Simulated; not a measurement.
## As in place of Si at several sites of amorphous Si (76 atoms)

At which site of amorphous Si (76 atoms) does As in place of Si cost least, and what about the site decides it?

Method: Kohn-Sham DFT, r2SCAN, PAW (set soft_2), plane waves.

## (1) The structure

The cell holds 76 atoms: 76 Si. Its edges and angles: a = 11.660 Å, b = 11.660 Å, c = 11.660 Å, α = 90.0°, β = 90.0°, γ = 90.0°. 76 atoms (76 Si) placed at random at 2.24 g/cm³, melted at 2500 K for 10 ps at fixed volume with the modified Tersoff potential (Kumagai, Izumi, Hara and Sakai, Comput. Mater. Sci. 39, 457 (2007)). Quenched from 2500 K to 100 K at 50 K/ps and fixed volume, annealed at 700 K for 50 ps, held 5 ps, then minimised at fixed cell.

What the set-up can't give: The quench rate of 50 K/ps is many orders above laboratory rates, so the cell is likely richer in defects and strain than a real sample. The starting topology of bonds comes from the classical model, and needn't be the one that DFT or experiment would give. The Brillouin zone is sampled at Γ only, in a cell whose shortest periodic width is 12 Å.

## (2) Single point at the start

A single point comes first, to see the forces before anything moves.

The input, input.yaml:

```yaml
crystal:
  lattice:
    - [11.6597, 0.0, 0.0]
    - [0.0, 11.6597, 0.0]
    - [0.0, 0.0, 11.6597]
  atoms:
    - { symbol: Si, position: [0.85202, 0.8858, 0.23826] }
    - { symbol: Si, position: [0.79083, 0.18368, 0.2091] }
    - { symbol: Si, position: [0.68373, 0.27191, 0.95416] }
    - { symbol: Si, position: [0.98452, 0.37497, 0.37721] }
    - { symbol: Si, position: [0.89866, 0.82166, 0.05024] }
    - { symbol: Si, position: [0.78322, 0.77888, 0.54401] }
    - { symbol: Si, position: [0.07832, 0.68312, 0.39723] }
    - { symbol: Si, position: [0.2153, 0.88086, 0.96605] }
    - { symbol: Si, position: [0.03884, 0.51787, 0.51288] }
    - { symbol: Si, position: [0.0348, 0.17204, 0.00271] }
    - { symbol: Si, position: [0.72449, 0.69652, 0.87048] }
    - { symbol: Si, position: [0.29861, 0.09381, 0.26478] }
    - { symbol: Si, position: [0.40261, 0.63616, 0.89582] }
    - { symbol: Si, position: [0.85763, 0.68452, 0.71039] }
    - { symbol: Si, position: [0.57104, 0.49904, 0.52895] }
    - { symbol: Si, position: [0.62487, 0.10942, 0.59172] }
    - { symbol: Si, position: [0.49855, 0.57622, 0.18829] }
    - { symbol: Si, position: [0.27192, 0.48469, 0.9319] }
    - { symbol: Si, position: [0.47886, 0.93846, 0.77967] }
    - { symbol: Si, position: [0.45933, 0.99472, 0.5831] }
    - { symbol: Si, position: [0.21641, 0.71469, 0.65792] }
    - { symbol: Si, position: [0.46498, 0.14421, 0.80991] }
    - { symbol: Si, position: [0.80904, 0.96261, 0.93245] }
    - { symbol: Si, position: [0.04228, 0.75951, 0.75956] }
    - { symbol: Si, position: [0.11711, 0.56198, 0.03903] }
    - { symbol: Si, position: [0.80875, 0.38934, 0.26997] }
    - { symbol: Si, position: [0.6314, 0.8766, 0.90256] }
    - { symbol: Si, position: [0.93776, 0.08933, 0.48332] }
    - { symbol: Si, position: [0.49606, 0.87132, 0.42318] }
    - { symbol: Si, position: [0.69463, 0.35674, 0.43927] }
    - { symbol: Si, position: [0.1192, 0.01122, 0.55011] }
    - { symbol: Si, position: [0.26352, 0.80266, 0.16055] }
    - { symbol: Si, position: [0.18688, 0.82965, 0.48688] }
    - { symbol: Si, position: [0.37508, 0.44677, 0.48269] }
    - { symbol: Si, position: [0.22131, 0.50913, 0.60849] }
    - { symbol: Si, position: [0.56705, 0.20222, 0.42171] }
    - { symbol: Si, position: [0.19473, 0.38538, 0.77025] }
    - { symbol: Si, position: [0.60135, 0.70042, 0.49033] }
    - { symbol: Si, position: [0.8713, 0.02579, 0.75133] }
    - { symbol: Si, position: [0.54685, 0.88259, 0.08515] }
    - { symbol: Si, position: [0.29331, 0.11792, 0.56972] }
    - { symbol: Si, position: [0.65217, 0.24985, 0.74863] }
    - { symbol: Si, position: [0.33676, 0.51728, 0.29283] }
    - { symbol: Si, position: [0.06438, 0.74582, 0.96015] }
    - { symbol: Si, position: [0.09576, 0.32884, 0.21099] }
    - { symbol: Si, position: [0.29778, 0.3318, 0.22769] }
    - { symbol: Si, position: [0.8593, 0.22667, 0.73189] }
    - { symbol: Si, position: [0.42695, 0.72402, 0.07743] }
    - { symbol: Si, position: [0.05594, 0.96184, 0.73434] }
    - { symbol: Si, position: [0.80817, 0.5994, 0.25217] }
    - { symbol: Si, position: [0.88471, 0.48607, 0.66301] }
    - { symbol: Si, position: [0.17975, 0.62928, 0.22654] }
    - { symbol: Si, position: [0.93462, 0.06498, 0.28529] }
    - { symbol: Si, position: [0.49468, 0.20108, 0.99857] }
    - { symbol: Si, position: [0.83095, 0.14505, 0.0145] }
    - { symbol: Si, position: [0.99117, 0.375, 0.80633] }
    - { symbol: Si, position: [0.80462, 0.4215, 0.05806] }
    - { symbol: Si, position: [0.27233, 0.19211, 0.76019] }
    - { symbol: Si, position: [0.7852, 0.98448, 0.57281] }
    - { symbol: Si, position: [0.00204, 0.38583, 0.01854] }
    - { symbol: Si, position: [0.586, 0.55457, 0.85806] }
    - { symbol: Si, position: [0.5752, 0.45737, 0.0366] }
    - { symbol: Si, position: [0.6452, 0.88702, 0.26419] }
    - { symbol: Si, position: [0.81258, 0.63463, 0.0458] }
    - { symbol: Si, position: [0.10369, 0.12672, 0.19145] }
    - { symbol: Si, position: [0.87008, 0.28442, 0.53095] }
    - { symbol: Si, position: [0.15736, 0.0637, 0.87732] }
    - { symbol: Si, position: [0.6188, 0.09418, 0.26287] }
    - { symbol: Si, position: [0.36657, 0.24282, 0.42031] }
    - { symbol: Si, position: [0.63289, 0.67817, 0.29262] }
    - { symbol: Si, position: [0.38833, 0.3638, 0.04785] }
    - { symbol: Si, position: [0.8898, 0.74104, 0.37274] }
    - { symbol: Si, position: [0.31149, 0.89816, 0.33642] }
    - { symbol: Si, position: [0.46108, 0.06266, 0.1376] }
    - { symbol: Si, position: [0.66977, 0.44841, 0.70121] }
    - { symbol: Si, position: [0.32818, 0.80442, 0.81206] }
kpoints:
  mp_grid: { grid: [1, 1, 1] }
hamiltonian:
  xc: r2scan
scf:
  occupations: { method: gaussian, width: 0.025 }
output:
  forces: true
```

The run is started by

```
$ dft run input.yaml --threads 4 --pin off --max-ram 8192MiB --backend cpu --events-out ev --progress --plain --runs-dir out
```

Numbers of over 12 decimals in the logs are rounded to 6 here.

The log of the run:

```text
[...]
Pseudopotentials: kind: paw
Pseudopotential: Si, paw, valence charge 4, recommended cutoff 500 eV (meta_gga), Si.paw
[... 6 lines on functional and potentials left out ...]
Crystal: 76 atoms, lattice volume = 1585.120 Å³
Basis set: ecut = 500 eV, 40243 PW (Γ), exchange–correlation on 360×360×360 points (64 copies of the dense FFT grid, shifted against one another)
Bands: 228, of which v1, the nominal top of the filled ones, is band 152 counted from 1 (151 counted from 0)
Symmetry: 1 space group operations
Space group: P1 (ITA 1), of the structure as read, at distance tolerance 1.2e-4 Å
k-points: 1
[... 4 lines on functional and potentials left out ...]
Initial density: superposition of atomic densities (neutral atoms: chi_scale 0, normalization atom), corrected by the library's trained network
Initial wavefunctions: pseudopotential atomic-orbital guess
[...]
SCF iter   1: F=—  HF=-48544.107316 eV  |F-HF|=—  |Δ(HF+E_count)|=         —  Δρ=5.97e-3  dr2=1.55e0  dr2_τ=3.89e-1  ethr=1.77e-3  ⟨swp⟩=6.0  Hψ=1064  notcnv=0  defer=37
preconditioner: auto → Resta (q_TF=auto, 2.072 Å⁻¹)  ε∞=5.2  [insulator: Δε(μ)=0.132 eV  Ē_g=7.944 eV  σ=0.025 eV  W_gap=1.00  n_scr=250 (ndim 8)  ℏωp=16.3 eV  f_vac=0.002  D(μ)=0.08/eV (n_scr^D=0)  ε∞_Penn≈5.2]
[...]
preconditioner: auto → Resta (q_TF=auto, 2.072 Å⁻¹)  ε∞=5.2  [insulator: Δε(μ)=0.048 eV  Ē_g=7.927 eV  σ=0.025 eV  W_gap=0.83  n_scr=250 (ndim 8)  ℏωp=16.3 eV  f_vac=0.002  D(μ)=35.47/eV (n_scr^D=202)  ε∞_Penn≈5.2]
SCF iter   4: F=—  HF=-48544.590352 eV  |F-HF|=—  |Δ(HF+E_count)|=   6.33e-3  Δρ=1.62e-3  dr2=2.90e-1  dr2_τ=7.00e-4  ethr=4.37e-5  ⟨swp⟩=4.0  Hψ=324  notcnv=0  defer=16
automatic band count: iteration 4 solves 176 bands in place of 228: the levels show a gap, and the empty bands left out lie too high to hold charge; the band table lists the bands solved (type scf.n_extra_bands for more)
SCF iter   5: F=—  HF=-48544.576217 eV  |F-HF|=—  |Δ(HF+E_count)|=   1.41e-2  Δρ=4.76e-4  dr2=2.42e-2  dr2_τ=5.02e-5  ethr=4.37e-5  ⟨swp⟩=3.0  Hψ=373  notcnv=0  defer=68
automatic band count: iteration 5 solves 228 bands in place of 176: the levels no longer show a gap clear of their residuals, so the SCF keeps every band
SCF iter   6: F=—  HF=-48544.575307 eV  |F-HF|=—  |Δ(HF+E_count)|=   9.11e-4  Δρ=2.02e-4  dr2=2.02e-3  dr2_τ=7.40e-6  ethr=7.98e-6  ⟨swp⟩=1.0  Hψ=263  notcnv=0  defer=68
SCF iter   7: F=—  HF=-48544.575553 eV  |F-HF|=—  |Δ(HF+E_count)|=   2.47e-4  Δρ=1.26e-4  dr2=1.08e-3  dr2_τ=4.18e-6  ethr=6.63e-7  ⟨swp⟩=2.0  Hψ=211  notcnv=0  defer=68
[...]
SCF iter  12: F=—  HF=-48544.575582 eV  |F-HF|=—  |Δ(HF+E_count)|=   2.36e-8  Δρ=1.09e-6  dr2=1.17e-7  dr2_τ=3.30e-10  ethr=3.29e-11  ⟨swp⟩=4.0  Hψ=627  notcnv=0
SCF iter  13: F=-48544.575582 eV  HF=-48544.575582 eV  |F-HF|=1.05e-9  |Δ(HF+E_count)|=   2.84e-9  Δρ=2.62e-7  dr2=3.78e-9  dr2_τ=2.65e-11  ethr=3.29e-11  ⟨swp⟩=3.0  Hψ=469  notcnv=0
SCF 1 converged in 13 iterations: F = -48544.575582 eV  dr2 = 3.78e-9
[...]
SCF converged after 13 iterations
Free energy (F): -48544.575582 eV
Harris-Foulkes:  -48544.575582 eV  (|F-HF|=1.05e-9)
Internal energy: -48544.558066 eV  (E = F + TS)
E sigma→0 (E₀):  -48544.566824 eV
Entropy (-TS):   -0.017516 eV (-0.230 meV/atom)
Fermi energy:    5.893386 eV
--- Per-component energies (eV) ---
[...]
Σ components = -48544.575582   (vs F -48544.575582, Δ=0.00e0)
--- Forces (eV/Å), atoms counted from 1 ---
  atom   1  Si     0.30622178     0.06231169     0.47623662
  atom   2  Si     0.17433389    -0.19730035     0.10283006
  atom   3  Si     0.65151275     0.04230349    -0.21681810
  atom   4  Si     0.30751201     0.00193344     0.31249482
[...]
atom  76  Si     0.14843969    -0.33481707    -0.11576555
  max |Σ_I F_I| component: 5.34e-6 eV/Å
```

The job ended after 33 s (4 threads of Intel Xeon Platinum 8488C (Sapphire Rapids), shared host; peak memory 4 GiB; 1.8 min of CPU time).

The r.m.s. force at the start is 0.27 eV/Å.

## (3) Relaxation

The atoms are relaxed in the fixed cell, aiming at the force tolerance of the input.

The input, input.yaml:

```yaml
crystal:
  lattice:
    - [11.6597, 0.0, 0.0]
    - [0.0, 11.6597, 0.0]
    - [0.0, 0.0, 11.6597]
  atoms:
    [... the 76 atom lines of step 2 ...]
kpoints:
  mp_grid: { grid: [1, 1, 1] }
hamiltonian:
  xc: r2scan
scf:
  occupations: { method: gaussian, width: 0.025 }
output:
  forces: true
relax:
  f_tol: 0.05
  max_steps: 120
```

The log of the run:

```text
[...]
Crystal: 76 atoms, lattice volume = 1585.120 Å³
Basis set: ecut = 500 eV, 40243 PW (Γ), exchange–correlation on 360×360×360 points (64 copies of the dense FFT grid, shifted against one another)
Bands: 228, of which v1, the nominal top of the filled ones, is band 152 counted from 1 (151 counted from 0)
Symmetry: 1 space group operations
[...]
k-points: 1
[...]
SCF iter   1: F=—  HF=-48544.107316 eV  |F-HF|=—  |Δ(HF+E_count)|=         —  Δρ=5.97e-3  dr2=1.55e0  dr2_τ=3.89e-1  ethr=1.77e-3  ⟨swp⟩=6.0  Hψ=1064  notcnv=0  defer=37
[...]
SCF iter   9: F=-48544.575559 eV  HF=-48544.575582 eV  |F-HF|=2.31e-5  |Δ(HF+E_count)|=   4.33e-7  Δρ=2.09e-5  dr2=3.20e-5  dr2_τ=5.77e-8  ethr=2.06e-8  ⟨swp⟩=3.0  Hψ=590  notcnv=0
SCF 1 converged in 9 iterations: F = -48544.575559 eV  dr2 = 3.20e-5
[...]
relax step   1: F+E_penalty+E_count = -48544.57555864 eV  Δ(F+E_penalty+E_count) = +0.000e0 eV  max|allowed force component| = 7.274e-1 eV/Å  Δτ_max = 0.0000 Å  (9 SCF iters, dr2 threshold 6.25e-5 eV, accepted)
[... from here on, the SCF cycles and remarks between the steps are left out ...]
relax step   2: F+E_penalty+E_count = -48545.73176934 eV  Δ(F+E_penalty+E_count) = -1.156e0 eV  max|allowed force component| = 4.214e-1 eV/Å  Δτ_max = 0.1704 Å  (7 SCF iters, dr2 threshold 3.31e-5 eV, accepted)
relax step   3: F+E_penalty+E_count = -48546.05610871 eV  Δ(F+E_penalty+E_count) = -3.243e-1 eV  max|allowed force component| = 2.558e-1 eV/Å  Δτ_max = 0.1336 Å  (7 SCF iters, dr2 threshold 1.11e-5 eV, accepted)
relax step   4: F+E_penalty+E_count = -48546.22922390 eV  Δ(F+E_penalty+E_count) = -1.731e-1 eV  max|allowed force component| = 2.061e-1 eV/Å  Δτ_max = 0.2000 Å  (7 SCF iters, dr2 threshold 2.20e-5 eV, accepted)
relax step   5: F+E_penalty+E_count = -48546.28488592 eV  Δ(F+E_penalty+E_count) = -5.566e-2 eV  max|allowed force component| = 1.376e-1 eV/Å  Δτ_max = 0.0960 Å  (6 SCF iters, dr2 threshold 1.57e-5 eV, accepted)
relax step   6: F+E_penalty+E_count = -48546.31501558 eV  Δ(F+E_penalty+E_count) = -3.013e-2 eV  max|allowed force component| = 1.893e-1 eV/Å  Δτ_max = 0.2000 Å  (7 SCF iters, dr2 threshold 8.45e-6 eV, accepted)
relax step   7: F+E_penalty+E_count = -48546.34286498 eV  Δ(F+E_penalty+E_count) = -2.785e-2 eV  max|allowed force component| = 7.424e-2 eV/Å  Δτ_max = 0.0362 Å  (5 SCF iters, dr2 threshold 1.60e-5 eV, accepted)
relax step   8: F+E_penalty+E_count = -48546.35908009 eV  Δ(F+E_penalty+E_count) = -1.622e-2 eV  max|allowed force component| = 6.387e-2 eV/Å  Δτ_max = 0.0954 Å  (8 SCF iters, accepted)
relax step   9: F+E_penalty+E_count = -48546.36899862 eV  Δ(F+E_penalty+E_count) = -9.919e-3 eV  max|allowed force component| = 1.948e-1 eV/Å  Δτ_max = 0.1967 Å  (9 SCF iters, accepted)
relax step  10: F+E_penalty+E_count = -48546.38025963 eV  Δ(F+E_penalty+E_count) = -1.126e-2 eV  max|allowed force component| = 1.415e-1 eV/Å  Δτ_max = 0.0618 Å  (5 SCF iters, dr2 threshold 2.81e-5 eV, accepted)
relax step  11: F+E_penalty+E_count = -48546.39135858 eV  Δ(F+E_penalty+E_count) = -1.110e-2 eV  max|allowed force component| = 1.191e-1 eV/Å  Δτ_max = 0.0735 Å  (5 SCF iters, dr2 threshold 1.06e-5 eV, accepted)
relax step  12: F+E_penalty+E_count = -48546.40832749 eV  Δ(F+E_penalty+E_count) = -1.697e-2 eV  max|allowed force component| = 1.234e-1 eV/Å  Δτ_max = 0.1937 Å  (6 SCF iters, dr2 threshold 7.48e-6 eV, accepted)
relax step  13: F+E_penalty+E_count = -48546.42236839 eV  Δ(F+E_penalty+E_count) = -1.404e-2 eV  max|allowed force component| = 1.167e-1 eV/Å  Δτ_max = 0.1476 Å  (6 SCF iters, dr2 threshold 1.08e-5 eV, accepted)
relax step  14: F+E_penalty+E_count = -48546.43018934 eV  Δ(F+E_penalty+E_count) = -7.821e-3 eV  max|allowed force component| = 1.345e-1 eV/Å  Δτ_max = 0.1388 Å  (6 SCF iters, dr2 threshold 1.22e-5 eV, accepted)
relax step  15: F+E_penalty+E_count = -48546.44361520 eV  Δ(F+E_penalty+E_count) = -1.343e-2 eV  max|allowed force component| = 6.166e-2 eV/Å  Δτ_max = 0.0673 Å  (5 SCF iters, dr2 threshold 1.62e-5 eV, accepted)
relax step  16: F+E_penalty+E_count = -48546.44849996 eV  Δ(F+E_penalty+E_count) = -4.885e-3 eV  max|allowed force component| = 6.210e-2 eV/Å  Δτ_max = 0.0440 Å  (7 SCF iters, accepted)
relax step  17: F+E_penalty+E_count = -48546.45553298 eV  Δ(F+E_penalty+E_count) = -7.033e-3 eV  max|allowed force component| = 4.569e-2 eV/Å  Δτ_max = 0.0416 Å  (7 SCF iters, accepted)
relax step  18: F+E_penalty+E_count = -48546.46081217 eV  Δ(F+E_penalty+E_count) = -5.279e-3 eV  max|allowed force component| = 4.898e-2 eV/Å  Δτ_max = 0.1134 Å  (8 SCF iters, accepted)
[...]
SCF iter   2: F=-48546.460812 eV  HF=-48546.460812 eV  |F-HF|=2.20e-9  |Δ(HF+E_count)|=   1.46e-9  Δρ=3.99e-7  dr2=5.60e-9  dr2_τ=2.44e-11  ethr=7.16e-12  ⟨swp⟩=3.0  Hψ=448  notcnv=0
SCF 19 converged in 2 iterations: F = -48546.460812 eV  dr2 = 5.60e-9
SCF converged after 2 iterations
Free energy (F): -48546.460812 eV
[...]
Internal energy: -48546.460812 eV  (E = F + TS)
E sigma→0 (E₀):  -48546.460812 eV
Fermi energy:    5.945798 eV
[...]
--- Forces (eV/Å), atoms counted from 1 ---
  atom   1  Si     0.01099625    -0.00165875     0.01016102
  atom   2  Si     0.00595142     0.00137579     0.00225853
  atom   3  Si     0.00850950     0.00944900    -0.01137507
  atom   4  Si     0.01343969    -0.01239167    -0.01490661
  atom   5  Si    -0.01921553     0.00299191    -0.00607810
  atom   6  Si     0.00294466     0.00204842     0.00683489
  atom   7  Si     0.00430170    -0.00493137     0.00463405
  atom   8  Si    -0.00571724    -0.01021649     0.01038448
  atom   9  Si    -0.00919596     0.00353020    -0.00205923
  atom  10  Si     0.00088415    -0.00394364     0.00213322
  atom  11  Si     0.00686148     0.00370812     0.00065941
  atom  12  Si    -0.01562666     0.00010666    -0.01307130
  atom  13  Si    -0.00370184     0.00548031     0.00563546
  atom  14  Si    -0.00061471     0.00007934    -0.00500783
[...]
atom  75  Si    -0.00494490    -0.00494666     0.00167597
  atom  76  Si     0.00496492     0.00515099    -0.00626427
  max |Σ_I F_I| component: 1.16e-5 eV/Å
--- Relaxed structure (18 steps of the walk, 18 accepted, 0 SCFs on fresh bases) ---
  F+E_penalty+E_count = -48546.46081217 eV   max|allowed force component| = 4.898e-2 eV/Å
  atoms:
    - { symbol: Si, position: [0.865229, 0.880058, 0.222850] }
    - { symbol: Si, position: [0.799909, 0.181218, 0.211639] }
    - { symbol: Si, position: [0.695769, 0.255157, 0.940690] }
    - { symbol: Si, position: [0.982571, 0.378485, 0.383876] }
[...]
- { symbol: Si, position: [0.323747, 0.794073, 0.810055] }
```

Wall time 4.9 min (4 threads); peak memory 4 GiB.

The relaxation converged after 18 steps, 1.89 eV below its start, with a largest force component of 0.049 eV/Å.

(Part 1 of 3 ends here.)

[Logs are printed without paths, hosts, clocks, repeated set-up lines and the standing remarks that a program may print on its own settings, such as how far it seeks lower states.]

[Hosts, paths, dates, database ids (printed as entryN), source tags and the programs' standing remarks are cut or masked in the printed files.]
